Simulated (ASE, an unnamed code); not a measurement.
# Zinc-blende MnS, size series (64 atoms): cost and accuracy of settings, part 2 of 2

Aim: see how far forces, energy and pressure of zinc-blende MnS, size series (64 atoms) move when the settings change, and what each change costs. A setting counts as converged where the r.m.s. difference of forces stays under 1 % of the r.m.s. force.

unnamed code; Kohn-Sham DFT, PBE, PAW (set soft_2), plane waves.

The cell: 32 Mn and 32 S. Without a Hubbard term or exact exchange, open shells on Mn are likely too delocalised. The Brillouin zone is sampled at Γ only, in a cell whose shortest periodic width is 11 Å.

So far. Step 7 (Cutoff 350 eV): Forces differ from the reference by 0.70 meV/Å r.m.s., 0.20 % of their size, well within a tolerance of 1 %; the energy by +4.9 meV/atom.

## 9. The reference in detail (continued)

Electrostatic potential energy in the ac plane at fractional y = 0.002, with atoms of Mn within 0.2 Å of it. With pseudopotentials it is smooth inside the atoms' cores, unlike the true potential.

Ten even steps from '_' (-46 eV) to '@' (11 eV), each cell a mean:
```
__..++%%@@@@@@@@@@@@@@@@@@%%==____..++%%@@@@@@@@@@@@@@@@@@%%==__
++**%%@@@@@@@@@@@@@@@@@@@@@@##++++**%%@@@@@@@@@@@@@@@@@@@@@@##++
@@@@@@@@@@@@@@@@@@@@@@@@@@@@@@@@%%@@@@@@@@@@@@@@@@@@@@@@@@@@@@@@
@@@@@@@@@@@@%%%%%%%%@@@@@@@@@@@@@@@@@@@@@@@@%%%%%%%%@@@@@@@@@@@@
@@@@@@@@@@%%**--::==##@@@@@@@@@@@@@@@@@@@@%%**--::==##@@@@@@@@@@
@@@@@@@@@@##--______==%%@@@@@@@@@@@@@@@@@@##::____..++%%@@@@@@@@
@@@@@@@@@@%%==____..++%%@@@@@@@@@@@@@@@@@@##--____::**%%@@@@@@@@
@@@@@@@@@@@@##++++**%%@@@@@@@@@@@@@@@@@@@@@@##++++**%%@@@@@@@@@@
@@@@@@@@@@@@@@@@%%@@@@@@@@@@@@@@@@@@@@@@@@@@@@@@@@@@@@@@@@@@@@@@
##%%@@@@@@@@@@@@@@@@@@@@@@@@%%####%%@@@@@@@@@@@@@@@@@@@@@@@@%%##
..--##@@@@@@@@@@@@@@@@@@@@%%++::::==##@@@@@@@@@@@@@@@@@@@@%%++::
__..++%%@@@@@@@@@@@@@@@@@@##::____..++%%@@@@@@@@@@@@@@@@@@##::__
__::**%%@@@@@@@@@@@@@@@@@@##--____::**%%@@@@@@@@@@@@@@@@@@##==..
**##%%@@@@@@@@@@@@@@@@@@@@%%##**++##%%@@@@@@@@@@@@@@@@@@@@@@%%**
@@@@@@@@@@@@@@@@@@@@@@@@@@@@@@@@@@@@@@@@@@@@@@@@@@@@@@@@@@@@@@@@
@@@@@@@@@@@@@@%%%%%%@@@@@@@@@@@@@@@@@@@@@@@@@@%%%%%%@@@@@@@@@@@@
@@@@@@@@@@%%**----++##@@@@@@@@@@@@@@@@@@@@%%**--::--**%%@@@@@@@@
@@@@@@@@@@##::____..++%%@@@@@@@@@@@@@@@@@@%%==______==%%@@@@@@@@
@@@@@@@@@@##--____..**%%@@@@@@@@@@@@@@@@@@%%++..__..++%%@@@@@@@@
@@@@@@@@@@%%##++==**%%@@@@@@@@@@@@@@@@@@@@@@%%**++**%%@@@@@@@@@@
@@@@@@@@@@@@@@%%%%@@@@@@@@@@@@@@@@@@@@@@@@@@@@@@@@@@@@@@@@@@@@@@
%%%%@@@@@@@@@@@@@@@@@@@@@@@@%%%%%%%%@@@@@@@@@@@@@@@@@@@@@@@@@@%%
::==##@@@@@@@@@@@@@@@@@@@@%%**--::==##@@@@@@@@@@@@@@@@@@@@%%**--
____==%%@@@@@@@@@@@@@@@@@@##--______==%%@@@@@@@@@@@@@@@@@@##--__
```
Columns run along a (11.2 Å; values clipped at the 3rd and 97th percentile), rows up along c (11.2 Å). Atoms in or near the plane, at fractional coordinates: Mn at (0.00, 0.00), Mn at (0.25, 0.25), Mn at (0.00, 0.51), Mn at (0.25, 0.75), Mn at (0.50, 0.00), Mn at (0.76, 0.25), Mn at (0.50, 0.50), Mn at (0.75, 0.75).

Mean intrinsic-atomic-orbital charges: Mn +0.97, S -0.97 e. The cell holds a total moment of 154 μB; no search proves this magnetic order the lowest. Within 0.4 eV of the Fermi level the largest share is Mn d (85 % of the projected weight).

## 10. Local order

Bonds and neighbours are counted at the geometry of the runs.

Density 3.29 g/cm³, 21.95 Å³ an atom.

g(r), total and by pair (bins of 0.1 Å):

| r (Å) | total | Mn-Mn | Mn-S | S-S |
| --- | --- | --- | --- | --- |
| 2.15 | 0.00 | 0.00 | 0.00 | 0.00 |
| 2.25 | 0.21 | 0.00 | 0.42 | 0.00 |
| 2.35 | 4.42 | 0.00 | 8.84 | 0.00 |
| 2.45 | 5.85 | 0.00 | 11.70 | 0.00 |
| 2.55 | 1.36 | 0.00 | 2.72 | 0.00 |
| 2.65 | 0.08 | 0.00 | 0.15 | 0.00 |
| 2.75 | 0.00 | 0.00 | 0.00 | 0.00 |
| 2.85 | 0.00 | 0.00 | 0.00 | 0.00 |
| 2.95 | 0.00 | 0.00 | 0.00 | 0.00 |
| 3.05 | 0.00 | 0.00 | 0.00 | 0.00 |
| 3.15 | 0.00 | 0.00 | 0.00 | 0.00 |
| 3.25 | 0.00 | 0.00 | 0.00 | 0.00 |
| 3.35 | 0.00 | 0.00 | 0.00 | 0.00 |
| 3.45 | 0.00 | 0.00 | 0.00 | 0.00 |
| 3.55 | 0.00 | 0.00 | 0.00 | 0.00 |
| 3.65 | 0.00 | 0.00 | 0.00 | 0.00 |
| 3.75 | 0.08 | 0.15 | 0.00 | 0.15 |
| 3.85 | 2.34 | 4.67 | 0.00 | 4.68 |
| 3.95 | 7.86 | 16.10 | 0.00 | 15.40 |
| 4.05 | 2.85 | 5.36 | 0.00 | 6.03 |
| 4.15 | 0.26 | 0.51 | 0.00 | 0.51 |
| 4.25 | 0.00 | 0.00 | 0.00 | 0.00 |
| 4.35 | 0.00 | 0.00 | 0.00 | 0.00 |
| 4.45 | 0.08 | 0.00 | 0.17 | 0.00 |
| 4.55 | 2.21 | 0.00 | 4.41 | 0.00 |
| 4.65 | 5.63 | 0.00 | 11.30 | 0.00 |
| 4.75 | 1.73 | 0.00 | 3.46 | 0.00 |
| 4.85 | 0.07 | 0.00 | 0.14 | 0.00 |
| 4.95 | 0.00 | 0.00 | 0.00 | 0.00 |
| 5.05 | 0.00 | 0.00 | 0.00 | 0.00 |
| 5.15 | 0.00 | 0.00 | 0.00 | 0.00 |
| 5.25 | 0.00 | 0.00 | 0.00 | 0.00 |
| 5.35 | 0.00 | 0.00 | 0.00 | 0.00 |
| 5.45 | 0.26 | 0.44 | 0.00 | 0.58 |
| 5.55 | 1.43 | 2.97 | 0.00 | 2.76 |
| 5.65 | 1.42 | 2.88 | 0.00 | 2.81 |
| 5.75 | 0.23 | 0.40 | 0.00 | 0.53 |
| 5.85 | 0.00 | 0.00 | 0.00 | 0.00 |
| 5.95 | 0.37 | 0.00 | 0.73 | 0.00 |
| 6.05 | 2.38 | 0.00 | 4.76 | 0.00 |
| 6.15 | 2.50 | 0.00 | 5.00 | 0.00 |
| 6.25 | 0.38 | 0.00 | 0.76 | 0.00 |
| 6.35 | 0.00 | 0.00 | 0.00 | 0.00 |
| 6.45 | 0.00 | 0.00 | 0.00 | 0.00 |

Bonds by pair of elements; cutoffs follow the first minimum of g(r), held within bounds set by covalent radii, and pairs that aren't listed don't count as bonded:

| pair A-B | cutoff (Å) | bonds | mean length (Å) | spread (Å) | shortest (Å) | B about A | A about B |
| --- | --- | --- | --- | --- | --- | --- | --- |
| Mn-S | 2.98 | 128 | 2.43 | 0.066 | 2.29 | 4 | 4 |

How many atoms have how many bonded neighbours:

| element | mean | 4 |
| --- | --- | --- |
| Mn | 4 | 32 |
| S | 4 | 32 |

Rings of the network by King's shortest-path rule, up to 12 atoms, one path for each pair of neighbours; H, halogens, alkali and alkaline-earth atoms are left out, and the last column divides by all other atoms, bonded or not:

| ring size (atoms) | rings | per network atom |
| --- | --- | --- |
| 6 | 128 | 2 |

First main peaks of g(r), for some of the pairs, lie near 3.96 Å (Mn-Mn), 2.42 Å (Mn-S) and 3.96 Å (S-S). With the cutoffs above, all Mn atoms have 4 and all S atoms have 4 bonded neighbours. All rings counted have 6 atoms.

Local excerpt of 10 atoms (numbers count through the whole input) about S20, which bears the longest force; x, y, z are measured from there.

| atom | x | y | z | distance (Å) | bonds | intrinsic-atomic-orbital charge (e) | moment (μB) | Fx | Fy | Fz (eV/Å) |
| --- | --- | --- | --- | --- | --- | --- | --- | --- | --- | --- |
| S20 | 0.00 | 0.00 | 0.00 | 0.00 | 4 | -0.98 | 0.11 | -0.44 | 1.16 | 0.07 |
| Mn31 | 1.28 | -1.23 | 1.47 | 2.30 | 4 | 0.98 | 4.02 | 0.77 | -0.41 | 0.19 |
| Mn19 | -1.49 | -1.30 | -1.30 | 2.37 | 4 | 0.96 | 4.05 | -0.02 | 0.08 | -0.27 |
| Mn5 | 1.35 | 1.52 | -1.39 | 2.47 | 4 | 0.99 | 4.10 | 0.10 | -0.04 | 0.41 |
| Mn9 | -1.46 | 1.65 | 1.54 | 2.69 | 4 | 0.98 | 4.11 | 0.29 | -0.24 | -0.45 |
| S18 | -0.06 | -2.69 | -2.68 | 3.79 | 4 | -0.96 | 0.10 | 0.30 | 0.35 | -0.12 |
| S22 | 2.75 | -2.68 | 0.02 | 3.84 | 4 | -1.00 | 0.11 | 0.33 | 0.25 | 0.32 |
| S54 | -2.79 | -2.67 | 0.14 | 3.87 | 4 | -0.96 | 0.10 | -0.51 | 0.08 | -0.37 |
| S24 | 2.76 | 0.12 | -2.74 | 3.89 | 4 | -0.98 | 0.11 | 0.25 | 0.27 | -0.25 |
| S56 | -2.79 | 0.21 | -2.75 | 3.92 | 4 | -0.97 | 0.10 | 0.01 | -0.50 | -0.09 |

The column of bonds counts only the pairs Mn-S within 2.98 Å; other neighbours, such as metal atoms beside each other in a compound, aren't counted, and periodic images can show an atom twice.

## 11. Results

```
free energy per atom        : -2400.9041 eV/atom
density                     : 3.29 g/cm³
pressure                    : 0.3697 GPa
r.m.s. force component      : 0.35 eV/Å
wall time of the 6 DFT runs : 5.2 min
```

What this shows: No finished run tests a higher cutoff or a denser k-mesh on its own, so convergence there is open, and in a cell without a clear gap sampling can be the largest error. Of the numerical variants, cutoff 350 eV (0.20 %) stays within 1 % of the reference; cutoff 300 eV (2.0 %) lies over 1 %. Among the changes of functional, dispersion, potentials or spin set against this reference, functional r2SCAN (500 eV) moves the forces most, by 65 meV/Å r.m.s. (19 %).

9 levels are partly filled by over 2 % (at Γ alone), and the list of levels jumps by 0.51 eV between -0.51 and +0.00 eV: the Fermi level sits among few, sparse states, as in an open d or f shell, at a band edge, among defect levels or in a metal whose levels bunch into shells on a coarse mesh. The cell holds a total moment of 154 μB; no search proves this magnetic order the lowest. With the cutoffs above, all Mn atoms have 4 and all S atoms have 4 bonded neighbours.

Caveats: In the spin-polarised runs the search for a state of lower energy was switched off. The geometry starts from published positions, was displaced at random and isn't relaxed at this level: its force components are 0.35 eV/Å r.m.s. The run was spin polarised, started with 32 parallel moments, ending at 154.0 μB in the cell; that starting order needn't be the real material's, and it bears on forces, charges and levels.

Measured cost of this study's runs, whether or not they are used above (MnS, 64 atoms), on shared hosts:

| program | run | level | k-mesh | cutoff | hardware | wall time |
| --- | --- | --- | --- | --- | --- | --- |
| ASE | building the cell | – | – | – | 1 thread of Intel Xeon at 2.80GHz (Skylake/Cascade Lake) | 1.5 s |
| unnamed code | SCF and DOS | PBE, spin-polarised | 1×1×1 | 420 eV | 4 threads of Intel Xeon Platinum 8559C (Emerald Rapids) | 41 s |
| unnamed code | SCF and DOS | PBE+D3(BJ), spin-polarised | 1×1×1 | 420 eV | 4 threads of Intel Xeon Platinum 8559C (Emerald Rapids) | 39 s |
| unnamed code | SCF and DOS | r2SCAN, spin-polarised | 1×1×1 | 500 eV | 4 threads of Intel Xeon Platinum 8559C (Emerald Rapids) | 2.2 min |
| unnamed code | SCF and DOS | BLYP, spin-polarised | 1×1×1 | 420 eV | 4 threads of Intel Xeon Platinum 8559C (Emerald Rapids) | 38 s |
| unnamed code | SCF and DOS (altered settings) | PBE, spin-polarised | 1×1×1 | 300 eV | 4 threads of Intel Xeon Platinum 8559C (Emerald Rapids) | 29 s |
| unnamed code | SCF and DOS | PBE, spin-polarised | 1×1×1 | 350 eV | 4 threads of Intel Xeon Platinum 8559C (Emerald Rapids) | 33 s |

[Logs are printed without paths, hosts, clocks, repeated set-up lines and the standing remarks that a program may print on its own settings, such as how far it seeks lower states.]

[Hosts, paths, dates, database ids (printed as entryN), source tags and the programs' standing remarks are cut or masked in the printed files.]
